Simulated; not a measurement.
Rows from a G0W0 calculation on WS2 (layers cut from the bulk crystal) (G0W0 on PBE, plane waves, PAW; PAW set soft_1; 9×9×1 mesh, 191 empty bands, screening to 38 eV, PAW set soft_1 files), in eV. Spin-orbit coupling is left out.

| row | k | band | start | Σx | Σc at the solution | Vxc |
| --- | --- | --- | --- | --- | --- | --- |
| A | (0.111, 0.222, 0.000) | c2 | -3.387 | -13.768 | -3.402 | -18.066 |
| B | (0.111, 0.222, 0.000) | c1 | -3.815 | -13.289 | -3.220 | -17.324 |
| C | Γ | v2 | -6.015 | -18.227 | 1.335 | -17.012 |
| D | Γ | v1 | -5.266 | -19.106 | 1.110 | -18.260 |
| E | Γ | c1 | -2.768 | -13.799 | -3.567 | -18.371 |
| F | (0.111, 0.222, 0.000) | v1 | -6.601 | -19.424 | 1.702 | -17.906 |

Work out each quasiparticle level and how far it moved.

The quasiparticle equation reads E = start + Σx + Σc(E) − Vxc.

| row | E (eV) | shift (eV) |
| --- | --- | --- |
| A | -2.491 | +0.896 |
| B | -3.002 | +0.814 |
| C | -5.895 | +0.120 |
| D | -5.002 | +0.264 |
| E | -1.763 | +1.005 |
| F | -6.417 | +0.184 |

The gap over the computed points goes from 1.45 eV to 2.00 eV.

Limits: not at the basis limit; coarse mesh for a sheet; no spin-orbit coupling.

Cost of the run (G0W0, PBE, WS2, 6 atoms, k-mesh 9×9×1, cutoff 420 eV, 191 empty bands, screening cutoff 38 eV, contour deformation): 23 s of wall time on 1 × NVIDIA H100 80GB HBM3 (shared by up to 6 runs) with 2 threads of AMD EPYC 7R13 (Zen 3), shared host.

[Runs of the session that timed out or met a known fault of the program may be left out.]

[Cells called generated may have been cut or substituted from an entry of the Crystallography Open Database or the Materials Project.]

[Hosts, paths, dates, database ids (printed as entryN), source tags and the programs' standing remarks are cut or masked in the printed files.]
